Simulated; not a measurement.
## From PBE to G0W0: SrTiO3 (Tausonite)

Wanted: the gap of SrTiO3 (Tausonite) with a many-body correction, and the time that it takes.

Main program and level: unnamed code; PBE, then G0W0 on it, plane waves, PAW.

**Experimental background.**

- Gap 3.77 eV: direct gap (M0 critical point); spectroscopic ellipsometry, second-derivative fit; 300 K; bulk crystal (commercial single crystal) (“Optical probe of ferroelectric order in bulk and thin film perovskite titanates”, 2013, arxiv:1309.1245).

**1. The starting structure**

It takes space group Pm-3m (No. 221, cubic). The conventional cell has a = 3.905 Å, b = 3.905 Å, c = 3.905 Å, α = 90.00°, β = 90.00°, γ = 90.00°. Nearest to Sr lie 12 O at 2.76 Å. Nearest to Ti lie 6 O at 1.95 Å. Nearest to O lie 2 Ti at 1.95 Å and 4 Sr at 2.76 Å. Farther neighbours and most contacts between anions are not listed.

The cell and positions come from the Crystallography Open Database and are kept as given unless a step says otherwise. The default PAW set here is soft_2. Its files were made with PBE.

**2. The PBE band structure**

Levels along a band path and on the mesh show where this functional puts the band edges.

This step: DFT, PBE, plane waves, PAW.

input.yaml

```yaml
crystal:
  lattice:
    - [3.90528, 0.0, 0.0]
    - [0.0, 3.90528, 0.0]
    - [0.0, 0.0, 3.90528]
  atoms:
    - { symbol: Sr, position: [0.5, 0.5, 0.5] }
    - { symbol: Ti, position: [0.0, 0.0, 0.0] }
    - { symbol: O, position: [0.5, 0.0, 0.0] }
    - { symbol: O, position: [0.0, 0.5, 0.0] }
    - { symbol: O, position: [0.0, 0.0, 0.5] }
kpoints:
  mp_grid: { grid: [6, 6, 6] }
  band_path:
    path:
      - [[0.0, 0.0, 0.0], [0.0, 0.5, 0.0], [0.5, 0.5, 0.0], [0.0, 0.0, 0.0], [0.5, 0.5, 0.5], [0.0, 0.5, 0.0]]
      - [[0.5, 0.5, 0.5], [0.5, 0.5, 0.0]]
    npoints: 10
hamiltonian:
  xc: pbe
scf:
  occupations: { method: fermi_dirac, width: 0.02 }
  n_extra_bands: 5
output:
  eigenvalues: true
  write_density: true
  write_potential: true
  elf: true
  volumetric_format: npy
```

Run with:

```console
> dft run input.yaml --threads 3 --pin off --max-ram 92160MiB --backend cuda --events-out ev --progress --plain --runs-dir out --devices 1 --max-vram 13GiB  # rebuilt from the run's record
```

Numbers of over 12 decimals in the logs are rounded to 6 here.

Log:

```text
scf.n_extra_bands = 5 over 20 filled bands (N_el = 40.0): the run solves 25 bands
GPUs: using 1 of 1 available (devices: 1).
Engine: dft, x86_64-unknown-linux-gnu
Pseudopotentials: kind: paw
Pseudopotential: Sr, paw, valence charge 10, recommended cutoff 420 eV (normal), Sr.paw
Pseudopotential: Ti, paw, valence charge 12, recommended cutoff 420 eV (normal), Ti.paw
Pseudopotential: O, paw, valence charge 6, recommended cutoff 420 eV (normal), O.paw
Functional definition: PBE
  parameter kappa = 0.804
  parameter beta = 0.066725
  exchange = pbe_x(kappa = kappa, mu = beta*pi^2/3)
  correlation = pbe_c(beta = beta)
device memory: the entry about to start is reckoned to put 0.9 GiB on a device that reports 65.5 GiB free (of which the cap on the GPU budget leaves the run 13.0 GiB)
GPU FFT provider: cuFFT
GPU libraries: cuBLAS 13.8.2, cuFFT 12.4.0, cuSOLVER 12.3.4
Crystal: 5 atoms, lattice volume = 59.560 Å³
Basis set: ecut = 420 eV, 1189 PW (Γ)
Bands: 25, of which v1, the nominal top of the filled ones, is band 20 counted from 1 (19 counted from 0)
Symmetry: 48 space group operations
Space group: Pm-3m (ITA 221), of the structure as read, at distance tolerance 3.9e-5 Å
k-points: 20 of 216
Non-local potential: Sr, projectors of the file, l = 0: 3, l = 1: 2, l = 2: 2
Non-local potential: Ti, projectors of the file, l = 0: 3, l = 1: 2, l = 2: 3, l = 3: 1
Non-local potential: O, projectors of the file, l = 0: 2, l = 1: 2, l = 2: 1
PAW form: soft (Blöchl's): semilocal exchange-correlation on the pseudo side does not see the compensation charge
PAW one-centre angular grid: Sr, 110 points (default); XC on 64 Gauss nodes
PAW one-centre angular grid: Ti, 590 points (default); XC on 64 Gauss nodes
PAW one-centre angular grid: O, 110 points (default); XC on 64 Gauss nodes
Initial density: superposition of atomic densities (neutral atoms: chi_scale 0, normalization atom), corrected by the library's trained network
Initial wavefunctions: pseudopotential atomic-orbital guess
GPU buffer pool allocated for 19683 grid points (all kernels)
GPU transforms: local potential and band sums: pruned to the plane-wave sphere, on 25×27×27
Functional: x = pbe(κ = 0.804, μ = 0.219515), c = pbe(β = 0.066725)
SCF iter   1: F=—  HF=-7754.466479 eV  |F-HF|=—  |Δ(HF+E_count)|=         —  Δρ=1.96e-3  dr2=1.09e-3  ethr=1.77e-3  ⟨swp⟩=7.8  Hψ=2658  notcnv=0
preconditioner: auto → Resta (q_TF=auto, 2.553 Å⁻¹)  ε∞=5.6  [insulator: Δε(μ)=1.868 eV  Ē_g=12.253 eV  σ=0.020 eV  W_gap=1.00  n_scr=18 (ndim 8)  ℏωp=26.4 eV  f_vac=0.000  D(μ)=0.00/eV (n_scr^D=0)  ε∞_Penn≈5.6]
SCF iter   2: F=—  HF=-7754.467454 eV  |F-HF|=—  |Δ(HF+E_count)|=   9.75e-4  Δρ=9.51e-4  dr2=2.27e-4  ethr=2.72e-6  ⟨swp⟩=3.0  Hψ=1071  notcnv=0  defer=19
SCF iter   3: F=—  HF=-7754.467614 eV  |F-HF|=—  |Δ(HF+E_count)|=   1.60e-4  Δρ=1.19e-4  dr2=1.11e-5  ethr=5.68e-7  ⟨swp⟩=2.3  Hψ=672  notcnv=0  defer=20
SCF iter   4: F=—  HF=-7754.467641 eV  |F-HF|=—  |Δ(HF+E_count)|=   2.69e-5  Δρ=4.47e-5  dr2=1.77e-6  ethr=2.78e-8  ⟨swp⟩=2.4  Hψ=710  notcnv=0  defer=20
iter 5 did not close the SCF: its close was put off for the readings that it lacked (scf_convergence_deferred on its scf_iter line)
SCF iter   5: F=-7754.467641 eV  HF=-7754.467641 eV  |F-HF|=4.14e-8  |Δ(HF+E_count)|=   3.12e-7  Δρ=1.06e-5  dr2=5.42e-8  ethr=4.44e-9  ⟨swp⟩=2.6  Hψ=812  notcnv=0  defer=20
SCF iter   6: F=-7754.467641 eV  HF=-7754.467641 eV  |F-HF|=1.34e-10  |Δ(HF+E_count)|=   1.23e-8  Δρ=2.65e-6  dr2=3.17e-9  ethr=1.35e-10  ⟨swp⟩=5.3  Hψ=1712  notcnv=0
SCF 1 converged in 6 iterations: F = -7754.467641 eV  dr2 = 3.17e-9
  greatest PAW one-centre occupation: 0.999 electrons in one spin orbital (limit 2), on the Ti atom at site 1 (counted from 0), in its partial waves of l = 0
device memory: the entry about to start is reckoned to put 1.4 GiB on a device that reports 66.0 GiB free (of which the cap on the GPU budget leaves the run 13.0 GiB)
NSCF: frozen V_eff on 62 k-points, pencils in batches of 32, up to order 112
SCF converged after 6 iterations
Free energy (F): -7754.467641 eV
Harris-Foulkes:  -7754.467641 eV  (|F-HF|=1.34e-10)
Internal energy: -7754.467641 eV  (E = F + TS)
E sigma→0 (E₀):  -7754.467641 eV
Fermi energy:    10.937393 eV
--- Per-component energies (eV) ---
  E_band       = -204.884141
  E_kinetic    = 1048.522298
  E_local      = -2384.444576  (includes V_loc(G=0)·N_el)
  E_nonlocal   = 348.037745
  E_hartree    = 834.931712
  E_xc         = -496.672941
  E_vxc        = -572.528952  (∫ρ·V_xc dr)
  E_paw        = -4213.754511  (= ΣΔE_a)
  E_vpaw       = -314.342119  (= ΣTr[D̂ρ^β])
  E_aug_tail   = 0.007572  (compensation charges beyond the density's cutoff)
  E_ewald      = -2891.094941
  E_smearing   = -0.000000  (= −TS)
  E_closure    = 0.000000  (closes the sum)
  Σ components = -7754.467641   (vs F -7754.467641, Δ=0.00e0)
--- Band table (eV; the first three rows and the last of 20) ---
  k-point 0: bands = [... 16 lower, 8.8189, 9.6461, 9.6461, 9.6461, 11.8774, 11.8774, 11.8774, 14.3355, ... 1 higher]
  k-point 1: bands = [... 16 lower, 8.5927, 8.8904, 9.4974, 9.4974, 11.9173, 12.4479, 12.4479, 14.3409, ... 1 higher]
  k-point 2: bands = [... 16 lower, 7.9128, 8.1957, 9.3322, 9.3322, 12.0000, 13.3760, 13.3760, 14.3474, ... 1 higher]
  k-point 19: bands = [... 16 lower, 6.2700, 9.9914, 9.9914, 9.9914, 14.4789, 14.4789, 14.4789, 16.9686, ... 1 higher]
```

Elapsed: 8.3 s, on 1 × NVIDIA H100 80GB HBM3 (shared by 6 runs) with 3 threads of AMD EPYC 7R13 (Zen 3), shared host; peak memory 0.95 GiB.

This step gave:

```yaml
filled_bands: 20
gap: 1.886 eV
valence_top_at: R
conduction_bottom_at: Γ
least_direct_gap: 2.231 eV
```

Over mesh and path the gap is 1.886 eV, from k = (0.500, 0.500, 0.500) to k = Γ. The least direct gap found is 2.231 eV, at k = Γ.

The electronic bands at the labelled points (eV, zero at the top of the highest nominally filled band):

| point | band 17 | band 18 | band 19 | band 20 | band 21 | band 22 | band 23 | band 24 |
| --- | --- | --- | --- | --- | --- | --- | --- | --- |
| Γ | -1.17 | -0.35 | -0.35 | -0.35 | 1.89 | 1.89 | 1.89 | 4.34 |
| halfway | -1.66 | -1.61 | -0.59 | -0.59 | 1.97 | 2.94 | 2.94 | 4.35 |
| X | -2.35 | -1.97 | -0.72 | -0.72 | 2.05 | 3.81 | 3.81 | 4.36 |
| halfway | -1.87 | -1.46 | -1.31 | -0.64 | 3.01 | 3.81 | 3.93 | 5.10 |
| M | -1.71 | -1.56 | -1.56 | -0.09 | 3.81 | 3.81 | 4.27 | 5.32 |
| halfway | -1.70 | -1.36 | -1.06 | -0.74 | 2.90 | 3.04 | 3.31 | 4.97 |
| Γ | -1.17 | -0.35 | -0.35 | -0.35 | 1.89 | 1.89 | 1.89 | 4.34 |
| halfway | -2.78 | -0.92 | -0.92 | -0.62 | 3.37 | 3.43 | 3.43 | 6.50 |
| R | -3.72 | 0.00 | 0.00 | 0.00 | 4.49 | 4.49 | 4.49 | 6.98 |
| halfway | -2.71 | -0.94 | -0.80 | -0.52 | 3.50 | 4.00 | 4.03 | 6.46 |
| X | -2.35 | -1.97 | -0.72 | -0.72 | 2.05 | 3.81 | 3.81 | 4.36 |
| jump to R | -3.72 | 0.00 | 0.00 | 0.00 | 4.49 | 4.49 | 4.49 | 6.98 |
| halfway | -3.15 | -0.67 | -0.67 | -0.04 | 4.10 | 4.10 | 4.38 | 6.79 |
| M | -1.71 | -1.56 | -1.56 | -0.09 | 3.81 | 3.81 | 4.27 | 5.32 |

ELF in the ac plane at fractional y = 0.000, with atoms of Ti and O within 0.2 Å of it. It is the smooth field of the valence electrons, not physical close to the nuclei.

Values, 14 rows by 14 columns, each cell a mean:
```
0.25 0.50 0.54 0.23 0.54 0.80 0.67 0.54 0.72 0.77 0.39 0.29 0.60 0.43
0.61 0.59 0.35 0.14 0.46 0.79 0.81 0.79 0.81 0.72 0.33 0.16 0.46 0.60
0.35 0.27 0.12 0.09 0.26 0.58 0.72 0.75 0.70 0.49 0.19 0.08 0.16 0.29
0.41 0.38 0.28 0.15 0.11 0.25 0.42 0.48 0.38 0.19 0.10 0.19 0.33 0.39
0.78 0.77 0.66 0.40 0.14 0.08 0.11 0.14 0.10 0.08 0.19 0.49 0.72 0.77
0.63 0.75 0.80 0.63 0.28 0.06 0.03 0.03 0.03 0.10 0.38 0.70 0.81 0.72
0.33 0.63 0.80 0.70 0.37 0.08 0.02 0.02 0.03 0.14 0.48 0.75 0.79 0.54
0.55 0.72 0.80 0.66 0.31 0.06 0.03 0.02 0.03 0.11 0.42 0.72 0.81 0.67
0.79 0.81 0.74 0.49 0.18 0.06 0.06 0.08 0.06 0.08 0.25 0.58 0.79 0.80
0.55 0.52 0.40 0.21 0.10 0.18 0.31 0.37 0.28 0.14 0.11 0.26 0.46 0.54
0.27 0.21 0.12 0.08 0.21 0.49 0.66 0.70 0.63 0.40 0.15 0.09 0.14 0.23
0.58 0.51 0.25 0.12 0.40 0.74 0.80 0.80 0.80 0.66 0.28 0.12 0.35 0.54
0.37 0.56 0.51 0.21 0.52 0.81 0.72 0.63 0.75 0.77 0.38 0.27 0.59 0.50
0.06 0.37 0.58 0.27 0.55 0.79 0.55 0.33 0.63 0.78 0.41 0.35 0.61 0.25
```
Columns run along a (3.9 Å), rows up along c (3.9 Å). Atoms in or near the plane, at fractional coordinates: Ti at (0.00, 0.00), O at (0.50, 0.00), O at (0.00, 0.50).

Valence density in the ac plane at fractional y = 0.000, with atoms of Ti and O within 0.2 Å of it. It is the smooth field of the valence electrons, not physical close to the nuclei.

Ten even steps from '_' (0.04 × 1e0 e/Å³) to '@' (9.76 × 1e0 e/Å³), each cell a mean:
```
%%**::____::==**==..__..==##
++--..____..::::::______..==
..________________________..
____________________________
::..______________________..
++--..__________________::==
##++..__________________::**
**==..__________________::==
--::____________________..::
..__________________________
____________________________
--::________......______..::
%%**::____::==++--..____--**
@@%%--__..--**##++::__..++%%
```
Columns run along a (3.9 Å), rows up along c (3.9 Å). Atoms in or near the plane, at fractional coordinates: Ti at (0.00, 0.00), O at (0.50, 0.00), O at (0.00, 0.50).

**3. G0W0 on the 4×4×4 mesh**

G0W0 replaces the xc potential by a self-energy built once from the orbitals of the start. Levels are corrected in the window of bands that the input names, at points of the mesh.

This step: G0W0 on PBE, plane waves, PAW.

input.yaml, the sections that differ from step 2:

```yaml
kpoints:
  mp_grid: { grid: [4, 4, 4] }
scf:
  occupations: { method: fixed }
gw:
  n_empty_bands: 382
  ecut_chi: 200.0
  qp_bands: [v2, c2]
  qp_kpoints: band_edges
  screening: { model: contour_deformation }
# crystal, hamiltonian: as in step 2
# output: removed
```

Log:

```text
GPUs: using 1 of 1 available (devices: 1).
[...]
GPU FFT provider: cuFFT
GPU libraries: cuBLAS 13.8.2, cuFFT 12.4.0, cuSOLVER 12.3.4
Crystal: 5 atoms, lattice volume = 59.560 Å³
Basis set: ecut = 420 eV, 1189 PW (Γ)
Bands: 25, of which v1, the nominal top of the filled ones, is band 20 counted from 1 (19 counted from 0)
Symmetry: 48 space group operations
[...]
k-points: 10 of 64
[...]
GPU buffer pool allocated for 19683 grid points (all kernels)
[...]
SCF iter   1: F=—  HF=-7754.449331 eV  |F-HF|=—  |Δ(HF+E_count)|=         —  Δρ=1.47e-3  dr2=3.12e-4  ethr=1.77e-3  ⟨swp⟩=4.0  Hψ=1098  notcnv=0  defer=22
[...]
SCF iter   6: F=-7754.450213 eV  HF=-7754.450213 eV  |F-HF|=1.75e-9  |Δ(HF+E_count)|=   1.01e-7  Δρ=2.86e-6  dr2=3.93e-9  ethr=2.50e-10  ⟨swp⟩=8.2  Hψ=958  notcnv=0
SCF 1 converged in 6 iterations: F = -7754.450213 eV  dr2 = 3.93e-9
[...]
NSCF: frozen V_eff on 10 k-points, pencils in batches of 32, up to order 100
the band table was solved once the SCF had ended and its energy, with any forces and stress, was formed, with the checks that follow a solve (1145 applications of the Hamiltonian). They found nothing against the state; the energy, forces and stress were not computed again (output.eigenvalues in the input reference)
[...]
NSCF: frozen V_eff on 10 k-points
G₀W₀ screening: q 1/10
[... further progress lines ...]
SCF converged after 6 iterations
Free energy (F): -7754.450213 eV
[...]
Internal energy: -7754.450213 eV  (E = F + TS)
E sigma→0 (E₀):  -7754.450213 eV
Fermi energy:    9.995895 eV
[...]
--- Band table (eV; the first three rows and the last of 10) ---
  k-point 0: bands = [... 16 lower, 8.8230, 9.6503, 9.6503, 9.6503, 11.8636, 11.8636, 11.8636, 14.3193, ... 1 higher]
  k-point 1: bands = [... 16 lower, 8.3325, 8.3900, 9.4083, 9.4083, 11.9439, 12.9207, 12.9207, 14.3283, ... 1 higher]
  k-point 2: bands = [... 16 lower, 7.6457, 8.0230, 9.2742, 9.2742, 12.0282, 13.7842, 13.7842, 14.3337, ... 1 higher]
  k-point 9: bands = [... 16 lower, 6.2707, 9.9959, 9.9959, 9.9959, 14.4648, 14.4648, 14.4648, 16.9699, ... 1 higher]
--- G₀W₀: contour deformation, 7 samples at zero and on the imaginary axis and 2 off it, 64 q-points, 382 empty bands' worth ---
  eigenvalues of the whole cell's RPA ε∞ on this k-mesh (on a slab, of 1 + 4πα/V) = 6.5243, 6.5243, 6.5243; static W/v taken at q = 0 is 0.153274
  bands read: the sum over 402 bands ends inside a degenerate multiplet in 1 slot, whose members it reads at an even weight; the widest, k=2: bands 402 to 403 (counted from 1) at 1/2 each
  gw.qp_kpoints: band_edges: 6 of 10 stored k-points solved, in 1 pass; an edge of the gap read off the rows below is read off those points alone
    valence top: of the k-points left out ik 7 came nearest to being solved in a further pass, in band 20 (counted from 1, as in the quasiparticle table): it holds the edge there only if its correction is more favourable than any solved in that band by at least 0.523 eV; those differ by 0.042 eV
    conduction bottom: of the k-points left out ik 3 came nearest to being solved in a further pass, in band 21 (counted from 1, as in the quasiparticle table): it holds the edge there only if its correction is more favourable than any solved in that band by at least 1.015 eV; those differ by 0.054 eV
    ik  band        ε_KS         Σx   Σc(E_QP)       V_xc       Z   E_QP_lin       E_QP  E_QP is
     0    19      9.6503   -26.3864     4.3283   -21.5086  0.7228     9.0945     9.1009  root
     0    20      9.6503   -26.3864     4.3283   -21.5086  0.7228     9.0945     9.1009  root
     0    21     11.8636   -12.6230    -6.6392   -20.3002  0.7355    12.9246    12.9015  root
     0    22     11.8636   -12.6230    -6.6392   -20.3002  0.7355    12.9246    12.9015  root
     1    19      9.4083   -26.1307     4.3189   -21.2539  0.7209     8.8436     8.8504  root
     1    20      9.4083   -26.1307     4.3189   -21.2539  0.7209     8.8436     8.8504  root
     1    21     11.9439   -12.7727    -6.7533   -20.5831  0.7323    13.0256    13.0010  root
     1    22     12.9207   -14.2160    -6.6317   -21.8811  0.7118    13.9816    13.9541  root
     2    19      9.2742   -26.1174     4.4177   -21.1218  0.7198     8.6887     8.6963  root
     2    20      9.2742   -26.1174     4.4177   -21.1218  0.7198     8.6887     8.6963  root
     2    21     12.0282   -12.9424    -6.8786   -20.8987  0.7287    13.1323    13.1059  root
     2    22     13.7842   -14.8756    -7.2659   -23.2137  0.6866    14.8963    14.8565  root
     5    19      8.4350   -24.8770     4.7883   -19.4385  0.6969     7.7709     7.7849  root
     5    20      9.9082   -25.8857     4.5212   -20.8234  0.7135     9.3605     9.3671  root
     5    21     13.7927   -14.7864    -7.3859   -23.2565  0.6859    14.9179    14.8769  root
     5    22     13.7927   -14.7864    -7.3859   -23.2565  0.6859    14.9179    14.8769  root
     8    19      9.3285   -25.2122     4.5612   -20.0669  0.7088     8.7356     8.7444  root
     8    20      9.9512   -25.9795     4.5248   -20.9166  0.7137     9.4066     9.4131  root
     8    21     14.0742   -14.5506    -7.7132   -23.3501  0.6795    15.2048    15.1606  root
     8    22     14.0742   -14.5506    -7.7132   -23.3501  0.6795    15.2048    15.1606  root
     9    19      9.9959   -26.0786     4.5300   -21.0126  0.7140     9.4536     9.4600  root
     9    20      9.9959   -26.0786     4.5300   -21.0126  0.7140     9.4536     9.4600  root
     9    21     14.4648   -14.5075    -8.2018   -23.8017  0.6648    15.6053    15.5571  root
     9    22     14.4648   -14.5075    -8.2018   -23.8017  0.6648    15.6053    15.5571  root
```

It took 15 s on 1 × NVIDIA H100 80GB HBM3 (shared by 6 runs) with 3 threads; peak memory 1.4 GiB.

This step gave:

```yaml
bands_summed: 402
rpa_eps_infinity_on_this_mesh_eigenvalues: 6.524, 6.524, 6.524
plane_waves_in_the_screening_matrix: 389
q_points_in_the_mesh: 64
g0w0_gap_over_the_corrected_points: 3.442 eV
k_of_the_valence_top: -0.5, -0.5, -0.5
k_of_the_conduction_bottom: 0, 0, 0
starting_gap_on_the_mesh: 1.868 eV
z_at_the_valence_top: 0.7140
z_at_the_conduction_bottom: 0.7355
least_direct_g0w0_gap_over_the_corrected_points: 3.801 eV
```

Over 6 of 10 irreducible mesh points the G0W0 gap is 3.442 eV, from k = (-0.500, -0.500, -0.500) to k = Γ. The PBE gap of this run on the mesh is 1.868 eV. The two states that bound the G0W0 gap lie that far apart at the start, so the correction of the gap is 3.442 − 1.868 = +1.574 eV. The start of this run differs from the step before in mesh (6×6×6 and 4×4×4).

Labels follow the order of the start: v1 is the top filled band, c1 the lowest empty one; levels that stay degenerate share a row, the window can cut a multiplet, doubted levels are not marked in this list, bands outside the window were not corrected, and the list may be a part of the corrected levels. Levels before and after the correction, in eV, zero at the valence-band top of each column:

|  | conduction bottom | valence top |
| --- | --- | --- |
| Kohn-Sham | 1.87 | 0.00 |
| G0W0 | 3.44 | 0.00 |

|  | level | occupation | energy (eV) |
| --- | --- | --- | --- |
| Kohn-Sham | Γ v2-v1 | 2 | -0.346 |
| Kohn-Sham | Γ c1-c2 | 0 | 1.868 |
| Kohn-Sham | (-0.5 -0.5 -0.5) v2-v1 | 2 | 0.000 |
| Kohn-Sham | (-0.5 -0.5 -0.5) c1-c2 | 0 | 4.469 |
| G0W0 | Γ v2-v1 | 2 | -0.359 |
| G0W0 | Γ c1-c2 | 0 | 3.442 |
| G0W0 | (-0.5 -0.5 -0.5) v2-v1 | 2 | 0.000 |
| G0W0 | (-0.5 -0.5 -0.5) c1-c2 | 0 | 6.097 |

The parts of the quasiparticle energy for the two states that bound the G0W0 gap, in eV on the run's own scale (QP = start + Σx + Σc − Vxc, with Σc at the quasiparticle energy):

| edge | k | band | start | Σx | Σc | Vxc | Z | QP |
| --- | --- | --- | --- | --- | --- | --- | --- | --- |
| valence top | (-0.500, -0.500, -0.500) | 19 | 9.996 | −26.079 | 4.530 | −21.013 | 0.714 | 9.460 |
| conduction bottom | Γ | 21 | 11.864 | −12.623 | −6.639 | −20.300 | 0.736 | 12.902 |

(Continued in part 2 of 2.)

[Paths, hosts, dates, memory and timing lines, banners, echoed tables and standing remarks are left out of the program output.]

[Logs are printed without paths, hosts, clocks, repeated set-up lines and the standing remarks that a program may print on its own settings, such as how far it seeks lower states.]

[Runs of the session that timed out or met a known fault of the program may be left out.]

[Cells called generated may have been cut or substituted from an entry of the Crystallography Open Database or the Materials Project.]

[Hosts, paths, dates, database ids (printed as entryN), source tags and the programs' standing remarks are cut or masked in the printed files.]

[Where an RPA ε∞ is given, it is that of the G0W0 mesh and is not shown converged in it. Names of k-points follow the symmetry that the program found, which can be lower than the space group named. Band edges on a path are those of the sampled points; other points can move an edge, and change direct to indirect where valleys lie close.]

[Hybrid gaps are those of their k-mesh and are not shown converged in it.]
